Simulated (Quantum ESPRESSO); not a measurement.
# InP (F-43m): zone-centre phonons

Which modes does InP (F-43m) have at the zone centre?

Method: DFT LDA, scalar-relativistic, plane waves, PseudoDojo norm-conserving pseudopotentials, in Quantum ESPRESSO 7.5.

**What experiment says.**

“Effect of the Indentation Load on the Raman Spectra of the InP Crystal” (2022, pmc:9331096) reports for InP, zinc blende (B3), by confocal micro-Raman, 532 nm (undoped (001) wafer, vertical gradient freeze, not indented): Raman mode (TO) 306.9 ± 0.3 cm⁻¹ [TO mode is forbidden in backscattering from a (001) surface, so the line is weak].

The database entry behind the starting cell differs from later determinations by our own check (0.1 to 0.3 % short, probably kX units), so it need not match the best structure at ambient conditions.

## (1) The starting structure

It takes space group F-43m (No. 216, cubic). Conventional cell: a = 5.861 Å, b = 5.861 Å, c = 5.861 Å, α = 90.00°, β = 90.00°, γ = 90.00°. Nearest to In lie 4 P at 2.54 Å. Nearest to P lie 4 In at 2.54 Å. Farther neighbours are not listed.

## (2) A probe with smearing

Before anything dear is run, a loose run with smearing shows whether this is a metal and how far the cell is from rest.

probe.in

```
&control
   calculation = 'scf'
   prefix = 'x'
   outdir = './tmp'
   pseudo_dir = './pseudo'
   tprnfor = .true.
   tstress = .true.
   verbosity = 'high'
/
&system
   ibrav = 0
   nat = 2
   ntyp = 2
   ecutwfc = 77.0
   occupations = 'smearing'
   smearing = 'gaussian'
   degauss = 0.01
/
&electrons
   conv_thr = 1.0d-07
   mixing_beta = 0.7
   electron_maxstep = 100
/
ATOMIC_SPECIES
 In    114.8180  In.upf
 P      30.9738  P.upf
CELL_PARAMETERS angstrom
    -2.930500000    0.000000000    2.930500000
     0.000000000    2.930500000    2.930500000
    -2.930500000    2.930500000    0.000000000
ATOMIC_POSITIONS crystal
 In     0.000000000   0.000000000   0.000000000
 P      0.250000000   0.250000000   0.250000000
K_POINTS automatic
 6 6 6 0 0 0
```

Run with:

```bash
OMP_NUM_THREADS=1 mpirun -n 4 pw.x -nk 4 -in probe.in > probe.out
```

The program printed:

```text
[banners, grids, parts of the stress and lines that vanish by symmetry left out]
Program PWSCF v.7.5
     Message from routine setup:
     using ibrav=0 with symmetry is DISCOURAGED, use correct ibrav instead
[...]
kinetic-energy cutoff     =      77.0000  Ry
     charge density cutoff     =     308.0000  Ry
     scf convergence threshold =      1.0E-07
[...]
Exchange-correlation= SLA  PW   NOGX NOGC
                           (   1   4   0   0   0   0   0)
[...]
24 Sym. Ops. (no inversion) found
[...]
(     0          1          0      )
                  (     0          0          1      )
[...]
(  0.0000000  1.0000000  0.0000000 )
                  ( -0.0000000 -0.0000000  1.0000000 )
[...]
(     1          0         -1      )
                  (     0          0         -1      )
[...]
(  0.0000000  1.0000000  0.0000000 )
[...]
(    -1          0          1      )
                  (    -1          0          0      )
[...]
( -0.0000000 -0.0000000  1.0000000 )
                  (  0.0000000 -1.0000000 -0.0000000 )
[...]
number of k points=    16  Gaussian smearing, width (Ry)=  0.0100
[...]
End of self-consistent calculation
[...]
the Fermi energy is     7.1494 ev
!    total energy              =    -146.43744945 Ry
[...]
convergence has been achieved in   6 iterations
[...]
atom    1 type  1   force =    -0.00000000    0.00000000    0.00000000
     atom    2 type  2   force =     0.00000000   -0.00000000   -0.00000000
[...]
Total force =     0.000000     Total SCF correction =     0.000000
[...]
total   stress  (Ry/bohr**3)                   (kbar)     P=      -13.92
[...]
XML data file, charge density, pseudopotentials, collected wavefunctions

   JOB DONE.
```

Wall time 3.8 s (4 MPI ranks of Arm Neoverse V1, shared host).

This step gave:

| Item | Value |
| --- | --- |
| volume per atom | 25.17 Å³ |
| pressure | -1.392 GPa |
| gap on the k-mesh | 0.4829 eV |

A gap of 0.48 eV opens on this mesh, so the crystal is taken as an insulator; the start stands at -1.4 GPa.

## (3) Relaxation

The relaxation runs at a cutoff a fifth above that of the response, since stress converges more slowly with the basis than frequencies do. Forces and stress are brought to rest with tight thresholds.

relax.in

```
&control
   calculation = 'vc-relax'
   prefix = 'x'
   outdir = './tmp'
   pseudo_dir = './pseudo'
   tprnfor = .true.
   tstress = .true.
   forc_conv_thr = 2.0d-05
   etot_conv_thr = 1.0d-07
   nstep = 40
/
&system
   ibrav = 0
   nat = 2
   ntyp = 2
   ecutwfc = 92
   occupations = 'fixed'
   nbnd = 11
/
&electrons
   conv_thr = 1.0d-11
   mixing_beta = 0.7
   electron_maxstep = 100
/
&ions
/
&cell
   press_conv_thr = 0.2
/
ATOMIC_SPECIES
 In    114.8180  In.upf
 P      30.9738  P.upf
CELL_PARAMETERS angstrom
    -2.930500000    0.000000000    2.930500000
     0.000000000    2.930500000    2.930500000
    -2.930500000    2.930500000    0.000000000
ATOMIC_POSITIONS crystal
 In     0.000000000   0.000000000   0.000000000
 P      0.250000000   0.250000000   0.250000000
K_POINTS automatic
 10 10 10 0 0 0
```

Run with:

```bash
OMP_NUM_THREADS=1 mpirun -n 4 pw.x -nk 4 -in relax.in > relax.out
```

The program printed:

```text
[banners, grids, parts of the stress and lines that vanish by symmetry left out]
[banner, memory and clock lines left out]
Program PWSCF v.7.5

[...]
kinetic-energy cutoff     =      92.0000  Ry
     charge density cutoff     =     368.0000  Ry
     scf convergence threshold =      1.0E-11
[...]
energy convergence thresh.=      1.0E-07
     force convergence thresh. =      2.0E-05
     press convergence thresh. =      2.0E-01
     Exchange-correlation= SLA  PW   NOGX NOGC
                           (   1   4   0   0   0   0   0)
[...]
24 Sym. Ops. (no inversion) found
[...]
number of k points=    47
[...]
End of self-consistent calculation
[...]
highest occupied, lowest unoccupied level (ev):     6.8814    7.3682
!    total energy              =    -146.43855060 Ry
[...]
convergence has been achieved in  11 iterations
[...]
atom    1 type  1   force =    -0.00000000   -0.00000000   -0.00000000
     atom    2 type  2   force =     0.00000000   -0.00000000    0.00000000
     Total force =     0.000000     Total SCF correction =     0.000000
[...]
total   stress  (Ry/bohr**3)                   (kbar)     P=      -13.42
[...]
number of bfgs steps    =   0
[...]
CELL_PARAMETERS (angstrom)
[...]
ATOMIC_POSITIONS (crystal)
In               0.0000000000       -0.0000000000       -0.0000000000
P                0.2500000000        0.2500000000        0.2500000000
[...]
New effective cutoffs (rho, wfc):  368.56   92.42
[...]
End of self-consistent calculation
[...]
highest occupied, lowest unoccupied level (ev):     6.9697    7.4940
!    total energy              =    -146.43872661 Ry
[...]
convergence has been achieved in   5 iterations
[...]
atom    1 type  1   force =     0.00000000    0.00000000    0.00000000
     atom    2 type  2   force =    -0.00000000    0.00000000    0.00000000
     Total force =     0.000000     Total SCF correction =     0.000000
[...]
total   stress  (Ry/bohr**3)                   (kbar)     P=       -8.89
[...]
number of bfgs steps    =   1
[...]
CELL_PARAMETERS (angstrom)
[...]
ATOMIC_POSITIONS (crystal)
In               0.0000000000        0.0000000000       -0.0000000000
P                0.2500000000        0.2500000000        0.2500000000
[...]
New effective cutoffs (rho, wfc):  371.10   93.06
[...]
End of self-consistent calculation
[...]
highest occupied, lowest unoccupied level (ev):     7.1038    7.6845
!    total energy              =    -146.43885330 Ry
[...]
convergence has been achieved in   8 iterations
[...]
atom    1 type  1   force =     0.00000000   -0.00000000    0.00000000
     atom    2 type  2   force =     0.00000000   -0.00000000    0.00000000
     Total force =     0.000000     Total SCF correction =     0.000000
[...]
total   stress  (Ry/bohr**3)                   (kbar)     P=       -1.82
[...]
number of bfgs steps    =   2
[...]
CELL_PARAMETERS (angstrom)
[...]
ATOMIC_POSITIONS (crystal)
[...]
New effective cutoffs (rho, wfc):  371.75   93.22
[...]
End of self-consistent calculation
[...]
highest occupied, lowest unoccupied level (ev):     7.1382    7.7334
!    total energy              =    -146.43885859 Ry
[...]
convergence has been achieved in   7 iterations
[...]
atom    1 type  1   force =    -0.00000000   -0.00000000    0.00000000
     atom    2 type  2   force =     0.00000000   -0.00000000    0.00000000
     Total force =     0.000000     Total SCF correction =     0.000000
[...]
total   stress  (Ry/bohr**3)                   (kbar)     P=        0.04
[...]
number of bfgs steps    =   3
[...]
small trust_radius: resetting bfgs history
[...]
CELL_PARAMETERS (angstrom)
[...]
ATOMIC_POSITIONS (crystal)
[...]
New effective cutoffs (rho, wfc):  371.74   93.22
[...]
End of self-consistent calculation
[...]
highest occupied, lowest unoccupied level (ev):     7.1380    7.7329
!    total energy              =    -146.43885859 Ry
[...]
convergence has been achieved in   3 iterations
[...]
atom    1 type  1   force =     0.00000000   -0.00000000    0.00000000
     atom    2 type  2   force =     0.00000000    0.00000000    0.00000000
     Total force =     0.000000     Total SCF correction =     0.000000
[...]
total   stress  (Ry/bohr**3)                   (kbar)     P=        0.03
[...]
bfgs converged in   5 scf cycles and   4 bfgs steps
[...]
End of BFGS Geometry Optimization
     Final enthalpy           =    -146.4388585874 Ry
     File ./tmp/x.bfgs deleted, as requested
[...]
CELL_PARAMETERS (angstrom)
[...]
ATOMIC_POSITIONS (crystal)
In               0.0000000000        0.0000000000       -0.0000000000
P                0.2500000000        0.2500000000        0.2500000000
[...]
Final scf calculation at the relaxed structure.
[...]
kinetic-energy cutoff     =      92.0000  Ry
     charge density cutoff     =     368.0000  Ry
     scf convergence threshold =      1.0E-13
[...]
press convergence thresh. =      2.0E-01
     Exchange-correlation= SLA  PW   NOGX NOGC
                           (   1   4   0   0   0   0   0)
[...]
24 Sym. Ops. (no inversion) found
[...]
number of k points=    47
[...]
c_bands:  1 eigenvalues not converged
     c_bands:  1 eigenvalues not converged
     c_bands:  1 eigenvalues not converged
[...]
End of self-consistent calculation
[...]
highest occupied, lowest unoccupied level (ev):     7.1380    7.7329
!    total energy              =    -146.43885703 Ry
[...]
convergence has been achieved in  13 iterations
[...]
atom    1 type  1   force =    -0.00000000   -0.00000000    0.00000000
     atom    2 type  2   force =     0.00000000    0.00000000    0.00000000
     Total force =     0.000000     Total SCF correction =     0.000000
[...]
total   stress  (Ry/bohr**3)                   (kbar)     P=        0.04
[...]
XML data file, charge density, pseudopotentials, collected wavefunctions
```

Wall time 63 s (4 MPI ranks); 4.2 min of CPU time.

The steps of the relaxation:

| step | energy less that of the first step (eV) | largest force (eV/Å) | pressure (GPa) | volume (Å³) |
| --- | --- | --- | --- | --- |
| 1 | 0.0000 | 0.0000 | -1.34 | 50.33 |
| 2 | -0.0024 | 0.0000 | -0.89 | 49.99 |
| 3 | -0.0041 | 0.0000 | -0.18 | 49.48 |
| 4 | -0.0042 | 0.0000 | 0.00 | 49.35 |
| 5 | -0.0042 | 0.0000 | 0.00 | 49.35 |
| 6 | -0.0042 | 0.0000 | 0.00 | 49.35 |

| conventional cell, symmetrised | before | after | change |
| --- | --- | --- | --- |
| a (Å) | 5.861 | 5.823 | -0.7 % |
| b (Å) | 5.861 | 5.823 | -0.7 % |
| c (Å) | 5.861 | 5.823 | -0.7 % |
| volume (Å³/atom) | 25.17 | 24.67 | -2.0 % |

Final coordinates:

```xyz
2
Lattice="-2.9113 0.0000 2.9113 0.0000 2.9113 2.9113 -2.9113 2.9113 0.0000" Properties=species:S:1:pos:R:3 pbc="T T T"
In    0.0000    0.0000    0.0000
P    -1.4556    1.4556    1.4556
```

The last row of the table of steps is pw.x's closing run on a basis chosen anew for the final cell, so its energy can jump.

Read from the output:

```
volume per atom   : 24.67 Å³
pressure          : 0.004 GPa
gap on the k-mesh : 0.5949 eV
```

The volume changes by -2.0 % from the cell with which this run began.

## (4) Ground state

The response is built on this ground state, so it is converged far tighter than an energy would need. With a gap, occupations are fixed, which also allows the response to an electric field.

scf.in

```
&control
   calculation = 'scf'
   prefix = 'x'
   outdir = './tmp'
   pseudo_dir = './pseudo'
   tprnfor = .true.
   tstress = .true.
/
&system
   ibrav = 0
   nat = 2
   ntyp = 2
   ecutwfc = 77.0
   occupations = 'fixed'
   nbnd = 11
/
&electrons
   conv_thr = 1.0d-12
   mixing_beta = 0.7
   electron_maxstep = 100
/
ATOMIC_SPECIES
 In    114.8180  In.upf
 P      30.9738  P.upf
CELL_PARAMETERS angstrom
    -2.911268272    0.000000000    2.911268272
     0.000000000    2.911268272    2.911268272
    -2.911268272    2.911268272    0.000000000
ATOMIC_POSITIONS crystal
 In     0.000000000   0.000000000   0.000000000
 P      0.250000000   0.250000000   0.250000000
K_POINTS automatic
 12 12 12 0 0 0
```

Run with:

```bash
OMP_NUM_THREADS=1 mpirun -n 4 pw.x -nk 4 -in scf.in > scf.out
```

The program printed:

```text
[banners, grids, parts of the stress and lines that vanish by symmetry left out]
[banner, memory and clock lines left out]
Program PWSCF v.7.5

[...]
kinetic-energy cutoff     =      77.0000  Ry
     charge density cutoff     =     308.0000  Ry
     scf convergence threshold =      1.0E-12
[...]
Exchange-correlation= SLA  PW   NOGX NOGC
                           (   1   4   0   0   0   0   0)
[...]
24 Sym. Ops. (no inversion) found
[...]
number of k points=    72
[...]
c_bands:  1 eigenvalues not converged
[...]
End of self-consistent calculation
[...]
highest occupied, lowest unoccupied level (ev):     7.1376    7.7328
!    total energy              =    -146.43886520 Ry
[...]
convergence has been achieved in  10 iterations
[...]
atom    1 type  1   force =     0.00000000    0.00000000    0.00000000
     atom    2 type  2   force =     0.00000000    0.00000000   -0.00000000
     Total force =     0.000000     Total SCF correction =     0.000000
[...]
total   stress  (Ry/bohr**3)                   (kbar)     P=        0.04
[...]
XML data file, charge density, pseudopotentials, collected wavefunctions
```

The job ended after 18 s (4 MPI ranks; 73 s of CPU time).

Numbers from this step:

```yaml
gap_on_the_k_mesh: 0.5952 eV
```

The cell stands at 0.004 GPa, close enough for phonons.

(Part 1 of 2 ends here.)

[Host names and launcher messages were left out of these logs when they were recorded.]

[Logs are printed without paths, hosts, clocks, repeated set-up lines and the standing remarks that a program may print on its own settings, such as how far it seeks lower states.]

[Hosts, paths, dates, database ids (printed as entryN), source tags and the programs' standing remarks are cut or masked in the printed files.]
